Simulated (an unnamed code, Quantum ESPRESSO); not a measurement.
# K2Se (Fm-3m): what goes wrong in a phonon run, part 2 of 2

What do faulty inputs do to a phonon run on K2Se (Fm-3m)?

Quantum ESPRESSO 7.5; DFT LDA, scalar-relativistic, plane waves, PseudoDojo norm-conserving pseudopotentials.

So far. Step 3 (Zone-centre response): The acoustic modes at Γ come out as far as 2.6 cm⁻¹ from zero, where they should vanish, a small numerical error; the Born charges miss their sum rule by 0.0019 e, which is good.

## (6) Linear response at Γ: one k-point

The response is run on the faulty ground state of the step before.

It starts from a fresh copy of the ground state of step 5.

Input file ph.in:

```
phonons
 &inputph
    prefix='x',
    outdir='./tmp',
    fildyn='b.dyn',
    tr2_ph=1.0d-18,
    epsil=.true.,
    niter_ph=50,
 /
0.000000000 0.000000000 0.000000000
```

Started as:

```bash
$ OMP_NUM_THREADS=1 mpirun -n 4 ph.x -nk 1 -in ph.in > ph.out
```

The program printed:

```text
[banners, grids, parts of the stress and lines that vanish by symmetry left out]
[banner, memory and clock lines left out]
Program PHONON v.7.5

     ./tmp/x.save/

     IMPORTANT: XC functional enforced from input :
     Exchange-correlation= PW
                           (   1   4   0   0   0   0   0)
     Any further DFT definition will be discarded
     Please, verify this is what you really want

     Reading collected, re-writing distributed wavefunctions in ./tmp/

     Number and degeneracy of irreps per q-point
       N         xq(1)         xq(2)         xq(3)   N irreps
       1   0.000000000   0.000000000   0.000000000       9
     No degeneracy

     Calculation of q =    0.0000000   0.0000000   0.0000000

     phonons

     bravais-lattice index     =            0
     lattice parameter (alat)  =       9.9564  a.u.
     unit-cell volume          =     697.9057 (a.u.)^3
     number of atoms/cell      =            3
     number of atomic types    =            2
     kinetic-energy cut-off    =      78.0000  Ry
     charge density cut-off    =     312.0000  Ry
     convergence threshold     =      1.0E-18
     beta                      =       0.7000
     number of iterations used =            4
     Exchange-correlation= PW
                           (   1   4   0   0   0   0   0)

     celldm(1)=    9.95644  celldm(2)=    0.00000  celldm(3)=    0.00000
     celldm(4)=    0.00000  celldm(5)=    0.00000  celldm(6)=    0.00000

     crystal axes: (cart. coord. in units of alat)
               a(1) = ( -0.7071  0.0000  0.7071 )
               a(2) = (  0.0000  0.7071  0.7071 )
               a(3) = ( -0.7071  0.7071  0.0000 )

     reciprocal axes: (cart. coord. in units 2 pi/alat)
               b(1) = ( -0.7071 -0.7071  0.7071 )
               b(2) = (  0.7071  0.7071  0.7071 )
               b(3) = ( -0.7071  0.7071 -0.7071 )

     Atoms inside the unit cell:

     Cartesian axes

     site n.  atom      mass           positions (alat units)
        1  K      39.0983   tau(    1) = (   -1.06066    1.06066    1.06066  )
        2  K      39.0983   tau(    2) = (   -0.35355    0.35355    0.35355  )
        3  Se     78.9710   tau(    3) = (    0.00000    0.00000    0.00000  )

     Computing dynamical matrix for
                    q = (   0.0000000   0.0000000   0.0000000 )

     49 Sym.Ops. (with q -> -q+G )

     G cutoff =  783.4345  (  16193 G-vectors)     FFT grid: ( 60, 60, 60)
     number of k points=     1
                       cart. coord. in units 2pi/alat
        k(    1) = (   0.0000000   0.0000000   0.0000000), wk =   2.0000000

     PseudoPot. # 1 for K  read from file:
     ./pseudo/K.upf
     Pseudo is Norm-conserving + core correction, Zval =  9.0
     Using radial grid of 2170 points,  6 beta functions with:
                l(1) =   0
                l(2) =   0
                l(3) =   1
                l(4) =   1
                l(5) =   2
                l(6) =   2

     PseudoPot. # 2 for Se read from file:
     ./pseudo/Se.upf
     Pseudo is Norm-conserving + core correction, Zval = 16.0
     Using radial grid of 1198 points,  6 beta functions with:
                l(1) =   0
                l(2) =   0
                l(3) =   1
                l(4) =   1
                l(5) =   2
                l(6) =   2

     Mode symmetry, O_h (m-3m)  point group:

     k=gamma and q=gamma tricks are used

     Electric field:
     Dielectric constant and polarizability
     Born effective charges as d Force / d E

     Atomic displacements:
     There are    9 irreducible representations

     Representation     1      1 modes -  To be done

     Representation     2      1 modes -  To be done

     Representation     3      1 modes -  To be done

     Representation     4      1 modes - Calculated using symmetry

     Representation     5      1 modes - Calculated using symmetry

     Representation     6      1 modes - Calculated using symmetry

     Representation     7      1 modes -  To be done

     Representation     8      1 modes -  To be done

     Representation     9      1 modes -  To be done

     Alpha used in Ewald sum =   2.8000

     Electric Fields Calculation

      thresh= 1.000E-02 alpha_mix =  0.700 |ddv_scf|^2 =  3.322E-07

      thresh= 5.763E-05 alpha_mix =  0.700 |ddv_scf|^2 =  1.929E-08

      thresh= 1.389E-05 alpha_mix =  0.700 |ddv_scf|^2 =  1.731E-09

      thresh= 4.160E-06 alpha_mix =  0.700 |ddv_scf|^2 =  5.246E-12

      thresh= 2.290E-07 alpha_mix =  0.700 |ddv_scf|^2 =  6.070E-13

      thresh= 7.791E-08 alpha_mix =  0.700 |ddv_scf|^2 =  8.711E-15

      thresh= 9.333E-09 alpha_mix =  0.700 |ddv_scf|^2 =  2.642E-15

      thresh= 5.140E-09 alpha_mix =  0.700 |ddv_scf|^2 =  1.008E-16

      thresh= 1.004E-09 alpha_mix =  0.700 |ddv_scf|^2 =  1.951E-17

      thresh= 4.417E-10 alpha_mix =  0.700 |ddv_scf|^2 =  4.790E-19

     End of electric fields calculation

          Dielectric constant in cartesian axis

          (      16.451158916       0.000000000      -0.000000000 )
          (       0.000000000      16.451158916       0.000000000 )
          (      -0.000000000       0.000000000      16.451158916 )

     Polarizability (a.u.)^3                    Polarizability (A^3)
    139.52      0.00     -0.00            20.6752        0.0000       -0.0000
      0.00    139.52      0.00             0.0000       20.6752        0.0000
     -0.00      0.00    139.52            -0.0000        0.0000       20.6752

          Effective charges (d Force / dE) in cartesian axis without acoustic sum rule applied (asr)

           atom    1  K     Mean Z*:        0.13131
      Ex  (        0.13131        0.00000        0.00000 )
      Ey  (        0.00000        0.13131        0.00000 )
      Ez  (        0.00000        0.00000        0.13131 )
           atom    2  K     Mean Z*:        0.13131
      Ex  (        0.13131        0.00000        0.00000 )
      Ey  (        0.00000        0.13131        0.00000 )
      Ez  (        0.00000       -0.00000        0.13131 )
           atom    3  Se    Mean Z*:       -2.83526
      Ex  (       -2.83526        0.00000        0.00000 )
      Ey  (        0.00000       -2.83526       -0.00000 )
      Ez  (        0.00000       -0.00000       -2.83526 )

          Effective charges Sum: Mean:       -2.57264
             -2.57264        0.00000        0.00000
              0.00000       -2.57264       -0.00000
              0.00000       -0.00000       -2.57264

          Effective charges (d Force / dE) in cartesian axis with asr applied:
           atom    1  K     Mean Z*:        0.98886
      E*x (        0.98886       -0.00000       -0.00000 )
      E*y (       -0.00000        0.98886        0.00000 )
      E*z (       -0.00000        0.00000        0.98886 )
           atom    2  K     Mean Z*:        0.98886
      E*x (        0.98886       -0.00000       -0.00000 )
      E*y (       -0.00000        0.98886        0.00000 )
      E*z (       -0.00000        0.00000        0.98886 )
           atom    3  Se    Mean Z*:       -1.97771
      E*x (       -1.97771        0.00000        0.00000 )
      E*y (        0.00000       -1.97771       -0.00000 )
      E*z (        0.00000       -0.00000       -1.97771 )

     Representation #   1 mode #   1

     Self-consistent Calculation

      thresh= 1.000E-02 alpha_mix =  0.700 |ddv_scf|^2 =  1.503E-06

      thresh= 1.226E-04 alpha_mix =  0.700 |ddv_scf|^2 =  2.658E-07

      thresh= 5.156E-05 alpha_mix =  0.700 |ddv_scf|^2 =  2.028E-09

      thresh= 4.503E-06 alpha_mix =  0.700 |ddv_scf|^2 =  1.044E-10

[...]
End of self-consistent calculation

     Convergence has been achieved

     Representation #   2 mode #   2

     Self-consistent Calculation

[...]
End of self-consistent calculation

     Convergence has been achieved

     Representation #   3 mode #   3

     Self-consistent Calculation

[...]
End of self-consistent calculation

     Convergence has been achieved

     Representation #   7 mode #   7

     Self-consistent Calculation

[...]
End of self-consistent calculation

     Convergence has been achieved

     Representation #   8 mode #   8

     Self-consistent Calculation

[...]
End of self-consistent calculation

     Convergence has been achieved

     Representation #   9 mode #   9

     Self-consistent Calculation

[...]
thresh= 2.090E-06 alpha_mix =  0.700 |ddv_scf|^2 =  2.701E-11

      thresh= 5.197E-07 alpha_mix =  0.700 |ddv_scf|^2 =  6.697E-13

      thresh= 8.184E-08 alpha_mix =  0.700 |ddv_scf|^2 =  4.117E-14

      thresh= 2.029E-08 alpha_mix =  0.700 |ddv_scf|^2 =  1.692E-16

      thresh= 1.301E-09 alpha_mix =  0.700 |ddv_scf|^2 =  1.604E-17

      thresh= 4.005E-10 alpha_mix =  0.700 |ddv_scf|^2 =  6.866E-18

      thresh= 2.620E-10 alpha_mix =  0.700 |ddv_scf|^2 =  2.882E-20

     End of self-consistent calculation

     Convergence has been achieved

     Number of q in the star =    1
     List of q in the star:
          1   0.000000000   0.000000000   0.000000000

          Dielectric constant in cartesian axis

          (      16.451158916       0.000000000      -0.000000000 )
          (       0.000000000      16.451158916       0.000000000 )
          (      -0.000000000       0.000000000      16.451158916 )

     Polarizability (a.u.)^3                    Polarizability (A^3)
    139.52      0.00     -0.00            20.6752        0.0000       -0.0000
      0.00    139.52      0.00             0.0000       20.6752        0.0000
     -0.00      0.00    139.52            -0.0000        0.0000       20.6752

          Effective charges (d Force / dE) in cartesian axis without acoustic sum rule applied (asr)

           atom    1  K     Mean Z*:        0.13131
      Ex  (        0.13131        0.00000        0.00000 )
      Ey  (        0.00000        0.13131        0.00000 )
      Ez  (        0.00000        0.00000        0.13131 )
           atom    2  K     Mean Z*:        0.13131
      Ex  (        0.13131        0.00000        0.00000 )
      Ey  (        0.00000        0.13131        0.00000 )
      Ez  (        0.00000       -0.00000        0.13131 )
           atom    3  Se    Mean Z*:       -2.83526
      Ex  (       -2.83526        0.00000        0.00000 )
      Ey  (        0.00000       -2.83526       -0.00000 )
      Ez  (        0.00000       -0.00000       -2.83526 )

          Effective charges Sum: Mean:       -2.57264
             -2.57264        0.00000        0.00000
              0.00000       -2.57264       -0.00000
              0.00000       -0.00000       -2.57264

          Effective charges (d Force / dE) in cartesian axis with asr applied:
           atom    1  K     Mean Z*:        0.98886
      E*x (        0.98886       -0.00000       -0.00000 )
      E*y (       -0.00000        0.98886        0.00000 )
      E*z (       -0.00000        0.00000        0.98886 )
           atom    2  K     Mean Z*:        0.98886
      E*x (        0.98886       -0.00000       -0.00000 )
      E*y (       -0.00000        0.98886        0.00000 )
      E*z (       -0.00000        0.00000        0.98886 )
           atom    3  Se    Mean Z*:       -1.97771
      E*x (       -1.97771        0.00000        0.00000 )
      E*y (        0.00000       -1.97771       -0.00000 )
      E*z (        0.00000       -0.00000       -1.97771 )

     Diagonalizing the dynamical matrix

     q = (    0.000000000   0.000000000   0.000000000 )

 **************************************************************************
     freq (    1) =      -0.226052 [THz] =      -7.540270 [cm-1]
     freq (    2) =      -0.225308 [THz] =      -7.515469 [cm-1]
     freq (    3) =      -0.221151 [THz] =      -7.376802 [cm-1]
     freq (    4) =       4.178001 [THz] =     139.363106 [cm-1]
     freq (    5) =       4.178137 [THz] =     139.367640 [cm-1]
     freq (    6) =       4.178139 [THz] =     139.367718 [cm-1]
     freq (    7) =       4.229927 [THz] =     141.095161 [cm-1]
     freq (    8) =       4.229940 [THz] =     141.095627 [cm-1]
     freq (    9) =       4.229969 [THz] =     141.096563 [cm-1]
 **************************************************************************

     Mode symmetry, O_h (m-3m)  point group:

     freq (   1-   1) =         -7.5  [cm-1]   -->   ?
     freq (   2-   2) =         -7.5  [cm-1]   -->   ?
     freq (   3-   3) =         -7.4  [cm-1]   -->   ?
     freq (   4-   4) =        139.4  [cm-1]   -->   ?
     freq (   5-   5) =        139.4  [cm-1]   -->   ?
     freq (   6-   6) =        139.4  [cm-1]   -->   ?
     freq (   7-   9) =        141.1  [cm-1]   --> T_2g G_25' G_5+ R
```

The run ended normally, but on settings that are not sound.

The fault: one k-point; the modes run from -8 to 141 cm⁻¹, where the sound run has -3 to 133 cm⁻¹.

One point can't stand for the zone of a small cell; the mesh has to be converged.

## (7) Results

- The stress asked of a hybrid functional under k-point pools (pw.x): refused: Error in routine setup (1): stress for hybrid functionals not available with pools
- One k-point (pw.x): ran to the end; the pressure is -5.207 GPa against -0.123 GPa in the sound run
- One k-point (ph.x): ran to the end; the modes run from -8 to 141 cm⁻¹, where the sound run has -3 to 133 cm⁻¹

**Reading.** An error message ends the chain for the stress asked of a hybrid functional under k-point pools. It runs on without an error for one k-point; there the results, not the exit status, have to be read.

[Host names and launcher messages were left out of these logs when they were recorded.]

[Logs are printed without paths, hosts, clocks, repeated set-up lines and the standing remarks that a program may print on its own settings, such as how far it seeks lower states.]

[Hosts, paths, dates, database ids (printed as entryN), source tags and the programs' standing remarks are cut or masked in the printed files.]
